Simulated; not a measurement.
# O_i (4-fold void) in SiO2 (P4_2/mnm), charge 0

Aim: the structure, spin and electronic states of O_i (4-fold void) in SiO2 (P4_2/mnm) with charge 0. The model is a cell of 96 host atoms with 1 O put in.

Program: an electronic-structure code. Level of theory: plane-wave PAW DFT, r2SCAN; relaxation and single points of a defect supercell. Results are calculated unless marked as measured.

### Step 1. Set-up

The cell holds 97 atoms: 32 Si and 65 O. Cell: a = 9.926 Å, b = 9.926 Å, c = 11.836 Å, α = 53.4°, β = 53.4°, γ = 73.2°. It derives from SiO2 (space group P4_2/mnm). Nearest the centre at fractional (0.688, 0.438, 0.562): O97 at 0.00 Å, O68 at 1.66 Å, O89 at 1.66 Å, O83 at 1.66 Å, O70 at 1.66 Å, Si62 at 2.20 Å, Si85 at 2.20 Å, Si52 at 2.20 Å.

The host's dielectric constants go in as inputs: (3.41, 3.41, 3.58) for the electrons alone, (11.60, 11.60, 9.01) with the ions, computed on the host (DFPT, PBEsol, on the r2SCAN cell), and a cell off the functional's own equilibrium shifts the ionic part.

The cell's shortest repeat is 9.9 Å.

### Step 2. Relaxing the atoms, r2SCAN

Random displacements of about 0.05 Å break the site symmetry at the start, so that the relaxation can reach a distorted minimum if there is one. Forces are taken at one point at (¼, ¼, ¼).

q0.relax/input.yaml

```yaml
crystal:
  lattice:
    - [0.0, 8.36959071, 5.3368095]
    - [8.36959071, 0.0, 5.3368095]
    - [8.36959071, 8.36959071, 0.0]
  atoms:
    - { symbol: Si, position: [0.0, 0.0, 0.0] }
    - { symbol: Si, position: [0.25, 0.25, 0.25] }
[... 5 atom lines left out ...]
    - { symbol: O, position: [0.25, 0.25, 0.09694833] }
    - { symbol: O, position: [0.02805167, 0.22194833, 0.375] }
[... 4 atom lines left out ...]
    - { symbol: Si, position: [0.25, 0.25, 0.75] }
[... 1 atom line left out ...]
    - { symbol: Si, position: [0.375, 0.375, 0.875] }
[... 1 atom line left out ...]
    - { symbol: O, position: [0.25, 0.25, 0.90305167] }
[... 3 atom lines left out ...]
    - { symbol: O, position: [0.27805167, 0.47194833, 0.625] }
[... 1 atom line left out ...]
    - { symbol: O, position: [0.47194833, 0.27805167, 0.625] }
[... 2 atom lines left out ...]
    - { symbol: Si, position: [0.125, 0.625, 0.125] }
[... 1 atom line left out ...]
    - { symbol: O, position: [0.0, 0.5, 0.15305167] }
[... 1 atom line left out ...]
    - { symbol: O, position: [0.0, 0.5, 0.34694833] }
[... 1 atom line left out ...]
    - { symbol: O, position: [0.02805167, 0.72194833, 0.375] }
[... 1 atom line left out ...]
    - { symbol: O, position: [0.22194833, 0.52805167, 0.375] }
[... 1 atom line left out ...]
    - { symbol: Si, position: [0.0, 0.5, 0.5] }
[... 3 atom lines left out ...]
    - { symbol: O, position: [0.0, 0.5, 0.65305167] }
[... 5 atom lines left out ...]
    - { symbol: O, position: [0.22194833, 0.52805167, 0.875] }
    - { symbol: O, position: [0.47194833, 0.77805167, 0.625] }
    - { symbol: Si, position: [0.5, 0.0, 0.0] }
[... 2 atom lines left out ...]
    - { symbol: Si, position: [0.875, 0.375, 0.375] }
[... 1 atom line left out ...]
    - { symbol: O, position: [0.75, 0.25, 0.40305167] }
[... 7 atom lines left out ...]
    - { symbol: Si, position: [0.75, 0.25, 0.75] }
    - { symbol: Si, position: [0.625, 0.125, 0.625] }
[... 1 atom line left out ...]
    - { symbol: O, position: [0.5, 0.0, 0.65305167] }
    - { symbol: O, position: [0.75, 0.25, 0.90305167] }
    - { symbol: O, position: [0.5, 0.0, 0.84694833] }
    - { symbol: O, position: [0.75, 0.25, 0.59694833] }
    - { symbol: O, position: [0.52805167, 0.22194833, 0.875] }
    - { symbol: O, position: [0.77805167, 0.47194833, 0.625] }
    - { symbol: O, position: [0.72194833, 0.02805167, 0.875] }
    - { symbol: O, position: [0.97194833, 0.27805167, 0.625] }
[... 1 atom line left out ...]
    - { symbol: Si, position: [0.75, 0.75, 0.25] }
[... 1 atom line left out ...]
    - { symbol: Si, position: [0.875, 0.875, 0.375] }
[... 1 atom line left out ...]
    - { symbol: O, position: [0.75, 0.75, 0.40305167] }
    - { symbol: O, position: [0.5, 0.5, 0.34694833] }
    - { symbol: O, position: [0.75, 0.75, 0.09694833] }
    - { symbol: O, position: [0.52805167, 0.72194833, 0.375] }
    - { symbol: O, position: [0.77805167, 0.97194833, 0.125] }
    - { symbol: O, position: [0.72194833, 0.52805167, 0.375] }
    - { symbol: O, position: [0.97194833, 0.77805167, 0.125] }
    - { symbol: Si, position: [0.5, 0.5, 0.5] }
[... 1 atom line left out ...]
    - { symbol: Si, position: [0.625, 0.625, 0.625] }
[... 1 atom line left out ...]
    - { symbol: O, position: [0.5, 0.5, 0.65305167] }
[... 1 atom line left out ...]
    - { symbol: O, position: [0.5, 0.5, 0.84694833] }
    - { symbol: O, position: [0.75, 0.75, 0.59694833] }
[... 1 atom line left out ...]
    - { symbol: O, position: [0.77805167, 0.97194833, 0.625] }
[... 2 atom lines left out ...]
    - { symbol: O, position: [0.6875, 0.4375, 0.5625] }
  host:
    repeats: [2, 2, 2]
    atoms:
      - { symbol: Si, position: [0.0, 0.0, 0.0] }
      - { symbol: Si, position: [0.5, 0.5, 0.5] }
      # ... 10 more atoms of the perfect host
basis:
  ecutwfc: 500
  xc_grid: 2
hamiltonian:
  xc: r2scan
  pseudopotentials: { kind: paw, paw: { folder: soft_1 } }
kpoints:
  mp_grid: { grid: [1, 1, 1], shift: [0.25, 0.25, 0.25] }
scf:
  occupations: { method: fixed }
  max_iter: 80
output:
  forces: true
  charged_corrections:
    epsilon: [3.41, 3.41, 3.58]
    static_epsilon: [11.6, 11.6, 9.01]
    defect_position: [0.6875, 0.4375, 0.5625]
relax:
  f_tol: 0.02
  max_steps: 80
  random_displacement: { amplitude: 0.05, seed: 9891 }
checkpoint:
  write: "../q0.relax.run"
  compress: false
  write_wavefunctions: true
  write_every: 100000
```

Launch:

```
dft run input.yaml --threads 4 --pin off --max-ram 15073MiB --backend cpu --events-out ev --progress --plain --runs-dir out
```

Numbers of over 12 decimals in the logs are rounded to 6 here.

The log of the run:

```text
[... repeated set-up lines and file paths are left out, and long positions are rounded to six places ...]
Engine: dft, aarch64-unknown-linux-gnu
Pseudopotentials: kind: paw
Pseudopotential: Si, paw, valence charge 4, recommended cutoff 500 eV (meta_gga), soft_1/Si.paw
Pseudopotential: O, paw, valence charge 6, recommended cutoff 500 eV (meta_gga), soft_1/O.paw
Functional definition: r2SCAN
  parameter k0 = 0.174
  parameter k1 = 0.065
  parameter a1 = 4.9479
  exchange = r2scan_x(k0 = k0, k1 = k1, a1 = a1)
  correlation = r2scan_c
Crystal: 97 atoms, lattice volume = 747.688 Å³
Basis set: ecut = 500 eV, 18959 PW (Γ), exchange–correlation on 150×150×180 points (8 copies of the dense FFT grid, shifted against one another)
Bands: 356, of which v1, the nominal top of the filled ones, is band 259 counted from 1 (258 counted from 0)
Symmetry: 1 space group operations
k-points: 1
Non-local potential: Si, projectors of the file, l = 0: 2, l = 1: 2, l = 2: 1
Non-local potential: O, projectors of the file, l = 0: 2, l = 1: 2, l = 2: 1
PAW form: soft (Blöchl's): semilocal exchange-correlation on the pseudo side does not see the compensation charge
PAW frozen core: Si, regenerated for the run's functional (the file was generated under x = pbe(κ = 0.804, μ = 0.219515), c = pbe(β = 0.066725))
PAW frozen core: O, regenerated for the run's functional (the file was generated under x = pbe(κ = 0.804, μ = 0.219515), c = pbe(β = 0.066725))
PAW one-centre angular grid: Si, 302 points (default); XC on 160 Gauss nodes
PAW one-centre angular grid: O, 302 points (default); XC on 160 Gauss nodes
Initial density: superposition of atomic densities (chi_scale 0.1, normalization cell, long waves kept (reshape's long-wave potential 0.17 eV rms))
Initial wavefunctions: pseudopotential atomic-orbital guess
Functional: x = r2scan, c = r2scan; τ floored in thin density (d = 2e-4 eV/Å³)
SCF iter   1: F=—  HF=-57514.125399 eV  |F-HF|=—  |Δ(HF+E_count)|=         —  Δρ=1.51e-1  dr2=1.39e2  dr2_τ=1.84e1  ethr=3.10e-3  ⟨swp⟩=4.0  Hψ=1154  notcnv=0  defer=95
preconditioner: auto → Resta (q_TF=auto, 2.566 Å⁻¹)  ε∞=3.2  [insulator: Δε(μ)=0.299 eV  Ē_g=20.919 eV  n_scr=200 (ndim 8)  ℏωp=30.9 eV  f_vac=0.000  ε∞_Penn≈3.2]
SCF iter   2: F=—  HF=-57491.739853 eV  |F-HF|=—  |Δ(HF+E_count)|=    2.24e1  Δρ=6.37e-2  dr2=1.61e1  dr2_τ=3.06e0  ethr=3.10e-3  ⟨swp⟩=4.0  Hψ=821  notcnv=0  defer=95
SCF iter   3: F=—  HF=-57496.423865 eV  |F-HF|=—  |Δ(HF+E_count)|=    4.68e0  Δρ=4.72e-2  dr2=9.11e0  dr2_τ=1.28e0  ethr=3.10e-3  ⟨swp⟩=3.0  Hψ=628  notcnv=0  defer=95
SCF iter   4: F=—  HF=-57495.432196 eV  |F-HF|=—  |Δ(HF+E_count)|=   9.92e-1  Δρ=2.70e-2  dr2=2.20e0  dr2_τ=1.54e-1  ethr=1.76e-3  ⟨swp⟩=3.0  Hψ=526  notcnv=0  defer=95
SCF iter   5: F=—  HF=-57496.139754 eV  |F-HF|=—  |Δ(HF+E_count)|=   7.08e-1  Δρ=4.29e-2  dr2=6.30e0  dr2_τ=5.15e-1  ethr=4.26e-4  ⟨swp⟩=3.0  Hψ=626  notcnv=0  defer=95  recentre
SCF iter   6: F=—  HF=-57495.521225 eV  |F-HF|=—  |Δ(HF+E_count)|=   6.19e-1  Δρ=1.73e-2  dr2=9.49e-1  dr2_τ=6.66e-2  ethr=4.26e-4  ⟨swp⟩=3.0  Hψ=526  notcnv=0  defer=95
SCF iter   7: F=—  HF=-57495.650541 eV  |F-HF|=—  |Δ(HF+E_count)|=   1.29e-1  Δρ=3.32e-2  dr2=3.70e0  dr2_τ=3.00e-1  ethr=1.83e-4  ⟨swp⟩=2.0  Hψ=367  notcnv=0  defer=95  recentre
SCF iter   8: F=—  HF=-57495.542850 eV  |F-HF|=—  |Δ(HF+E_count)|=   1.08e-1  Δρ=1.36e-2  dr2=5.53e-1  dr2_τ=3.17e-2  ethr=1.83e-4  ⟨swp⟩=2.0  Hψ=264  notcnv=0  defer=95
SCF iter   9: F=—  HF=-57495.740792 eV  |F-HF|=—  |Δ(HF+E_count)|=   1.98e-1  Δρ=2.38e-2  dr2=1.79e0  dr2_τ=1.21e-1  ethr=1.07e-4  ⟨swp⟩=3.0  Hψ=526  notcnv=0  defer=95  recentre
SCF iter  10: F=—  HF=-57495.598988 eV  |F-HF|=—  |Δ(HF+E_count)|=   1.42e-1  Δρ=1.91e-2  dr2=1.15e0  dr2_τ=7.69e-2  ethr=1.07e-4  ⟨swp⟩=3.0  Hψ=562  notcnv=0  defer=95
SCF iter  11: F=—  HF=-57495.561258 eV  |F-HF|=—  |Δ(HF+E_count)|=   3.77e-2  Δρ=3.05e-2  dr2=3.19e0  dr2_τ=2.23e-1  ethr=1.07e-4  ⟨swp⟩=2.0  Hψ=264  notcnv=0  defer=95  recentre
SCF iter  12: F=—  HF=-57495.568518 eV  |F-HF|=—  |Δ(HF+E_count)|=   7.26e-3  Δρ=1.74e-2  dr2=9.91e-1  dr2_τ=5.13e-2  ethr=1.07e-4  ⟨swp⟩=2.0  Hψ=264  notcnv=0  defer=94
SCF iter  13: F=—  HF=-57495.549662 eV  |F-HF|=—  |Δ(HF+E_count)|=   1.89e-2  Δρ=1.62e-2  dr2=8.77e-1  dr2_τ=5.05e-2  ethr=1.07e-4  ⟨swp⟩=2.0  Hψ=264  notcnv=0  defer=93
SCF iter  14: F=—  HF=-57495.582339 eV  |F-HF|=—  |Δ(HF+E_count)|=   3.27e-2  Δρ=3.08e-2  dr2=3.27e0  dr2_τ=2.35e-1  ethr=1.07e-4  ⟨swp⟩=2.0  Hψ=264  notcnv=0  defer=93  recentre
SCF iter  15: F=—  HF=-57495.579847 eV  |F-HF|=—  |Δ(HF+E_count)|=   2.49e-3  Δρ=3.06e-2  dr2=3.23e0  dr2_τ=2.33e-1  ethr=1.07e-4  ⟨swp⟩=1.0  Hψ=263  notcnv=0  defer=93
SCF iter  16: F=—  HF=-57495.541350 eV  |F-HF|=—  |Δ(HF+E_count)|=   3.85e-2  Δρ=2.07e-2  dr2=1.17e0  dr2_τ=6.92e-2  ethr=1.07e-4  ⟨swp⟩=2.0  Hψ=264  notcnv=0  defer=93
SCF iter  17: F=—  HF=-57495.544587 eV  |F-HF|=—  |Δ(HF+E_count)|=   3.24e-3  Δρ=1.54e-2  dr2=8.09e-1  dr2_τ=5.83e-2  ethr=1.07e-4  ⟨swp⟩=2.0  Hψ=264  notcnv=0  defer=93
SCF iter  18: F=—  HF=-57495.540223 eV  |F-HF|=—  |Δ(HF+E_count)|=   4.36e-3  Δρ=1.40e-2  dr2=6.80e-1  dr2_τ=2.69e-2  ethr=1.07e-4  ⟨swp⟩=2.0  Hψ=264  notcnv=0  defer=93
SCF iter  19: F=—  HF=-57495.537952 eV  |F-HF|=—  |Δ(HF+E_count)|=   2.27e-3  Δρ=1.29e-2  dr2=3.44e-1  dr2_τ=2.92e-2  ethr=1.07e-4  ⟨swp⟩=1.0  Hψ=263  notcnv=0  defer=93
SCF iter  20: F=—  HF=-57495.541618 eV  |F-HF|=—  |Δ(HF+E_count)|=   3.67e-3  Δρ=2.60e-2  dr2=2.29e0  dr2_τ=1.41e-1  ethr=6.64e-5  ⟨swp⟩=2.0  Hψ=264  notcnv=0  defer=93  recentre
SCF iter  21: F=—  HF=-57495.539315 eV  |F-HF|=—  |Δ(HF+E_count)|=   2.30e-3  Δρ=2.13e-2  dr2=1.46e0  dr2_τ=9.17e-2  ethr=6.64e-5  ⟨swp⟩=1.0  Hψ=263  notcnv=0  defer=93
SCF iter  22: F=—  HF=-57495.537369 eV  |F-HF|=—  |Δ(HF+E_count)|=   1.95e-3  Δρ=8.76e-3  dr2=2.20e-1  dr2_τ=1.09e-2  ethr=6.64e-5  ⟨swp⟩=1.0  Hψ=263  notcnv=0  defer=93
SCF iter  23: F=—  HF=-57495.537989 eV  |F-HF|=—  |Δ(HF+E_count)|=   6.19e-4  Δρ=1.12e-2  dr2=4.01e-1  dr2_τ=2.87e-2  ethr=4.26e-5  ⟨swp⟩=1.0  Hψ=263  notcnv=0  defer=93
SCF iter  24: F=—  HF=-57495.537519 eV  |F-HF|=—  |Δ(HF+E_count)|=   4.69e-4  Δρ=1.10e-2  dr2=4.17e-1  dr2_τ=1.85e-2  ethr=4.26e-5  ⟨swp⟩=2.0  Hψ=264  notcnv=0  defer=93
SCF iter  25: F=—  HF=-57495.539510 eV  |F-HF|=—  |Δ(HF+E_count)|=   1.99e-3  Δρ=2.45e-2  dr2=2.05e0  dr2_τ=1.58e-1  ethr=4.26e-5  ⟨swp⟩=1.0  Hψ=263  notcnv=0  defer=93  recentre
SCF iter  26: F=—  HF=-57495.537433 eV  |F-HF|=—  |Δ(HF+E_count)|=   2.08e-3  Δρ=7.85e-3  dr2=2.12e-1  dr2_τ=1.75e-2  ethr=4.26e-5  ⟨swp⟩=1.0  Hψ=263  notcnv=0  defer=93
[...]
SCF 1 converged in 74 iterations: F = -57495.538008 eV  dr2 = 8.96e-6
  greatest PAW one-centre occupation: 0.937 electrons in one spin orbital (limit 2), on the O atom at site 96 (counted from 0), in its partial waves of l = 0
relax step   1: F+E_penalty+E_count = -57495.53800799 eV  Δ(F+E_penalty+E_count) = +0.000e0 eV  max|allowed force component| = 1.019e1 eV/Å  Δτ_max = 0.0000 Å  (74 SCF iters, dr2 threshold 1.00e-5 eV, accepted)
[... the SCF cycles and remarks between the steps are left out from here to the last step ...]
relax step   2: F+E_penalty+E_count = -57503.00670259 eV  Δ(F+E_penalty+E_count) = -7.469e0 eV  max|allowed force component| = 8.160e0 eV/Å  Δτ_max = 0.1971 Å  (7 SCF iters, dr2 threshold 1.00e-4 eV, accepted)
relax step   3: F+E_penalty+E_count = -57506.14157433 eV  Δ(F+E_penalty+E_count) = -3.135e0 eV  max|allowed force component| = 2.706e0 eV/Å  Δτ_max = 0.2000 Å  (6 SCF iters, dr2 threshold 1.00e-4 eV, accepted)
relax step   4: F+E_penalty+E_count = -57507.03108394 eV  Δ(F+E_penalty+E_count) = -8.895e-1 eV  max|allowed force component| = 1.363e0 eV/Å  Δτ_max = 0.1785 Å  (6 SCF iters, dr2 threshold 1.00e-4 eV, accepted)
relax step   5: F+E_penalty+E_count = -57507.77507782 eV  Δ(F+E_penalty+E_count) = -7.440e-1 eV  max|allowed force component| = 2.243e0 eV/Å  Δτ_max = 0.2000 Å  (6 SCF iters, dr2 threshold 1.00e-4 eV, accepted)
relax step   6: F+E_penalty+E_count = -57508.27904384 eV  Δ(F+E_penalty+E_count) = -5.040e-1 eV  max|allowed force component| = 2.139e0 eV/Å  Δτ_max = 0.1118 Å  (6 SCF iters, dr2 threshold 1.00e-4 eV, accepted)
relax step   7: F+E_penalty+E_count = -57508.99702719 eV  Δ(F+E_penalty+E_count) = -7.180e-1 eV  max|allowed force component| = 1.791e0 eV/Å  Δτ_max = 0.2000 Å  (6 SCF iters, dr2 threshold 1.00e-4 eV, accepted)
relax step   8: F+E_penalty+E_count = -57509.16059057 eV  Δ(F+E_penalty+E_count) = -1.636e-1 eV  max|allowed force component| = 1.308e0 eV/Å  Δτ_max = 0.0911 Å  (5 SCF iters, dr2 threshold 1.00e-4 eV, accepted)
relax step   9: F+E_penalty+E_count = -57509.23907200 eV  Δ(F+E_penalty+E_count) = -7.848e-2 eV  max|allowed force component| = 6.877e-1 eV/Å  Δτ_max = 0.0759 Å  (5 SCF iters, dr2 threshold 1.00e-4 eV, accepted)
relax step  10: F+E_penalty+E_count = -57509.26100922 eV  Δ(F+E_penalty+E_count) = -2.194e-2 eV  max|allowed force component| = 1.415e-1 eV/Å  Δτ_max = 0.0416 Å  (5 SCF iters, dr2 threshold 1.00e-4 eV, accepted)
relax step  11: F+E_penalty+E_count = -57509.26257063 eV  Δ(F+E_penalty+E_count) = -1.561e-3 eV  max|allowed force component| = 1.067e-1 eV/Å  Δτ_max = 0.0273 Å  (5 SCF iters, dr2 threshold 1.25e-6 eV, accepted)
relax step  12: F+E_penalty+E_count = -57509.26285206 eV  Δ(F+E_penalty+E_count) = -2.814e-4 eV  max|allowed force component| = 9.991e-3 eV/Å  Δτ_max = 0.0097 Å  (5 SCF iters, dr2 threshold 7.11e-7 eV, accepted)
iter 1 solved again at ethr=3.05e-11 eV; its pass at ethr=3.10e-3 eV (dr2=1.58e-7 eV) is discarded
SCF iter   1: F=—  HF=-57509.262852 eV  |F-HF|=—  |Δ(HF+E_count)|=         —  Δρ=6.37e-6  dr2=1.58e-7  dr2_τ=2.43e-8  ethr=3.05e-11  ⟨swp⟩=1.0  Hψ=799  notcnv=0  defer=90
SCF iter   2: F=-57509.262852 eV  HF=-57509.262852 eV  |F-HF|=3.07e-8  |Δ(HF+E_count)|=   4.45e-8  Δρ=3.25e-6  dr2=4.01e-8  dr2_τ=7.27e-9  ethr=1.93e-11  ⟨swp⟩=3.0  Hψ=1147  notcnv=0
SCF 13 converged in 2 iterations: F = -57509.262852 eV  dr2 = 4.01e-8
relax step  13: F+E_penalty+E_count = -57509.26285210 eV  Δ(F+E_penalty+E_count) = -4.085e-8 eV  max|allowed force component| = 9.986e-3 eV/Å  Δτ_max = 0.0000 Å  (2 SCF iters, accepted)
NSCF: frozen V_eff on 1 k-points
the band table was solved once a step of the walk had ended and its energy, with any forces and stress, was formed, with the checks that follow a solve (1768 applications of the Hamiltonian). They found nothing against the state; [...]
iter 1 solved again at ethr=7.74e-12 eV; its pass at ethr=3.10e-3 eV (dr2=4.01e-8 eV) is discarded
SCF iter   1: F=—  HF=-57509.262852 eV  |F-HF|=—  |Δ(HF+E_count)|=         —  Δρ=3.25e-6  dr2=4.01e-8  dr2_τ=7.27e-9  ethr=7.74e-12  ⟨swp⟩=1.0  Hψ=990  notcnv=0
SCF iter   2: F=-57509.262852 eV  HF=-57509.262852 eV  |F-HF|=1.20e-8  |Δ(HF+E_count)|=   2.18e-8  Δρ=1.96e-6  dr2=1.57e-8  dr2_τ=2.07e-9  ethr=7.73e-12  ⟨swp⟩=4.0  Hψ=879  notcnv=0
SCF 14 converged in 2 iterations: F = -57509.262852 eV  dr2 = 1.57e-8
NSCF: frozen V_eff on 1 k-points
the band table was solved once a step of the walk had ended and its energy, with any forces and stress, was formed, with the checks that follow a solve (1141 applications of the Hamiltonian). They found nothing against the state; [...]
SCF converged after 2 iterations
Free energy (F): -57509.262852 eV
Harris-Foulkes:  -57509.262852 eV  (|F-HF|=1.20e-8)
Internal energy: -57509.262852 eV  (E = F + TS)
E sigma→0 (E₀):  -57509.262852 eV
Fermi energy:    10.540395 eV
--- Per-component energies (eV) ---
  E_band       = 715.853372
  E_kinetic    = 12890.937693
  E_local      = -19640.585833  (includes V_loc(G=0)·N_el)
  E_nonlocal   = 3984.843159
  E_hartree    = 7257.155376
  E_xc         = -6429.048887
  E_vxc        = -8466.116347  (∫ρ·V_xc dr)
  E_paw        = -27366.939092  (= ΣΔE_a)
  E_vpaw       = -3071.082366  (= ΣTr[D̂ρ^β])
  E_aug_tail   = 0.019889  (compensation charges beyond the density's cutoff)
  E_vtau       = 503.526215  (kinetic-family band-sum trace: ∫τ·v_τ [+ j·A + Jᵃ·Aᵃ] dr)
  E_ewald      = -28201.123124
  E_core_change = -4.522032  (= ΣΔE_core)
  E_smearing   = -0.000000  (= −TS)
  E_closure    = -0.000000  (closes the sum)
  Σ components = -57509.262852   (vs F -57509.262852, Δ=0.00e0)
--- Forces (eV/Å), atoms counted from 1 ---
  atom   1  Si    -0.00193603     0.00030238    -0.00050178
  atom   2  Si     0.00317393     0.00136668    -0.00024056
  [... 49 atoms left out ...]
  atom  52  Si     0.00190117    -0.00328192     0.00251227
  [... 9 atoms left out ...]
  atom  62  Si    -0.00403202    -0.00129997    -0.00055316
  [... 5 atoms left out ...]
  atom  68  O     -0.00267538     0.00803002     0.00096899
  atom  69  O      0.00310464    -0.00319312     0.00383474
  atom  70  O      0.00030023    -0.00061136     0.00060536
  [... 12 atoms left out ...]
  atom  83  O     -0.00174272     0.00101572     0.00032657
  [... 1 atom left out ...]
  atom  85  Si    -0.00495321    -0.00328213    -0.00087348
  [... 1 atom left out ...]
  atom  87  Si     0.00206687    -0.00139770    -0.00335330
  [... 1 atom left out ...]
  atom  89  O     -0.00071149     0.00367157    -0.00057052
  [... 7 atoms left out ...]
  atom  97  O      0.00684520    -0.00193717    -0.00392164
  max |Σ_I F_I| component: 7.18e-3 eV/Å
--- Band table (eV) ---
  k-point 0: bands = ["-15.3484", "-13.2177", "-12.5768", "-12.4403", [... 348 left out ...] "24.0938", "24.1177", "24.1494", "24.2243"]
--- Relaxed structure (13 steps of the walk, 13 accepted, 0 SCFs on fresh bases) ---
  F+E_penalty+E_count = -57509.26285210 eV   max|allowed force component| = 9.986e-3 eV/Å
  atoms:
    - { symbol: Si, position: [-6.0808359001931784e-5, 0.000722, 0.000254] }
    - { symbol: Si, position: [0.250786, 0.249847, 0.248529] }
    [... 49 atoms left out ...]
    - { symbol: Si, position: [0.883552, 0.375969, 0.357426] }
    [... 9 atoms left out ...]
    - { symbol: Si, position: [0.743063, 0.257951, 0.770836] }
    [... 5 atoms left out ...]
    - { symbol: O, position: [0.778770, 0.220858, 0.571221] }
    - { symbol: O, position: [0.514216, 0.220555, 0.905685] }
    - { symbol: O, position: [0.780234, 0.486993, 0.641054] }
    [... 12 atoms left out ...]
    - { symbol: O, position: [0.724147, 0.525136, 0.370371] }
    [... 1 atom left out ...]
    - { symbol: Si, position: [0.502506, 0.498379, 0.500055] }
    [... 1 atom left out ...]
    - { symbol: Si, position: [0.624040, 0.627709, 0.627282] }
    [... 1 atom left out ...]
    - { symbol: O, position: [0.497536, 0.503406, 0.655818] }
    [... 7 atoms left out ...]
    - { symbol: O, position: [0.692117, 0.314175, 0.639062] }
```

Elapsed: 5.1 min, on 4 threads of Arm Neoverse V2, shared host; peak memory 2.4 GiB; 20 min of CPU time.

Relaxation path:

```tsv
step	energy less that of the first step (eV)	largest force component (eV/Å)
1	0.0000	10.1949
2	-7.4687	8.1598
3	-10.6036	2.7062
4	-11.4931	1.3635
5	-12.2371	2.2430
6	-12.7410	2.1388
7	-13.4590	1.7905
8	-13.6226	1.3077
9	-13.7011	0.6877
10	-13.7230	0.1415
11	-13.7246	0.1067
12	-13.7248	0.0100
13	-13.7248	0.0100
```

The atoms that moved most (Å, from the sites as typed, ahead of the random displacement, the mean shift of all atoms taken out):

```tsv
atom	dx	dy	dz	length
O97	-0.391	0.676	-0.631	1.004
O68	-0.459	0.022	0.001	0.459
O70	0.261	0.149	0.095	0.315
O69	0.246	0.138	-0.078	0.292
Si62	0.241	0.113	0.008	0.267
Si52	-0.139	-0.079	0.054	0.168
Si63	-0.137	-0.081	-0.044	0.165
O54	-0.097	-0.096	0.005	0.137
```

The largest force component ends at 0.0100 eV/Å, within the tolerance of 0.02 eV/Å. The energy fell by 13.72 eV, counted from the randomly displaced start.

Neighbours of O97 at the end:

```tsv
atom	distance (Å)
O68	1.358
Si62	1.655
O70	2.156
O69	2.179
O89	2.278
Si52	2.405
O83	2.416
O24	2.440
Si63	2.440
```

Among the atoms that came to bonding distance: Si62–O97 1.66 Å (from 2.20); O68–O97 1.36 Å (from 1.66).

(Continued in part 2 of 2.)

[Logs are printed without paths, hosts, clocks, repeated set-up lines and the standing remarks that a program may print on its own settings, such as how far it seeks lower states.]

[Hosts, paths, dates, database ids (printed as entryN), source tags and the programs' standing remarks are cut or masked in the printed files.]

[A defect's name tells the site on which it was built; relaxed atoms can leave that site.]

[For some hosts the program warned that the k-mesh of the response run may be too coarse for force constants and the static dielectric constant; such warnings are not shown here.]
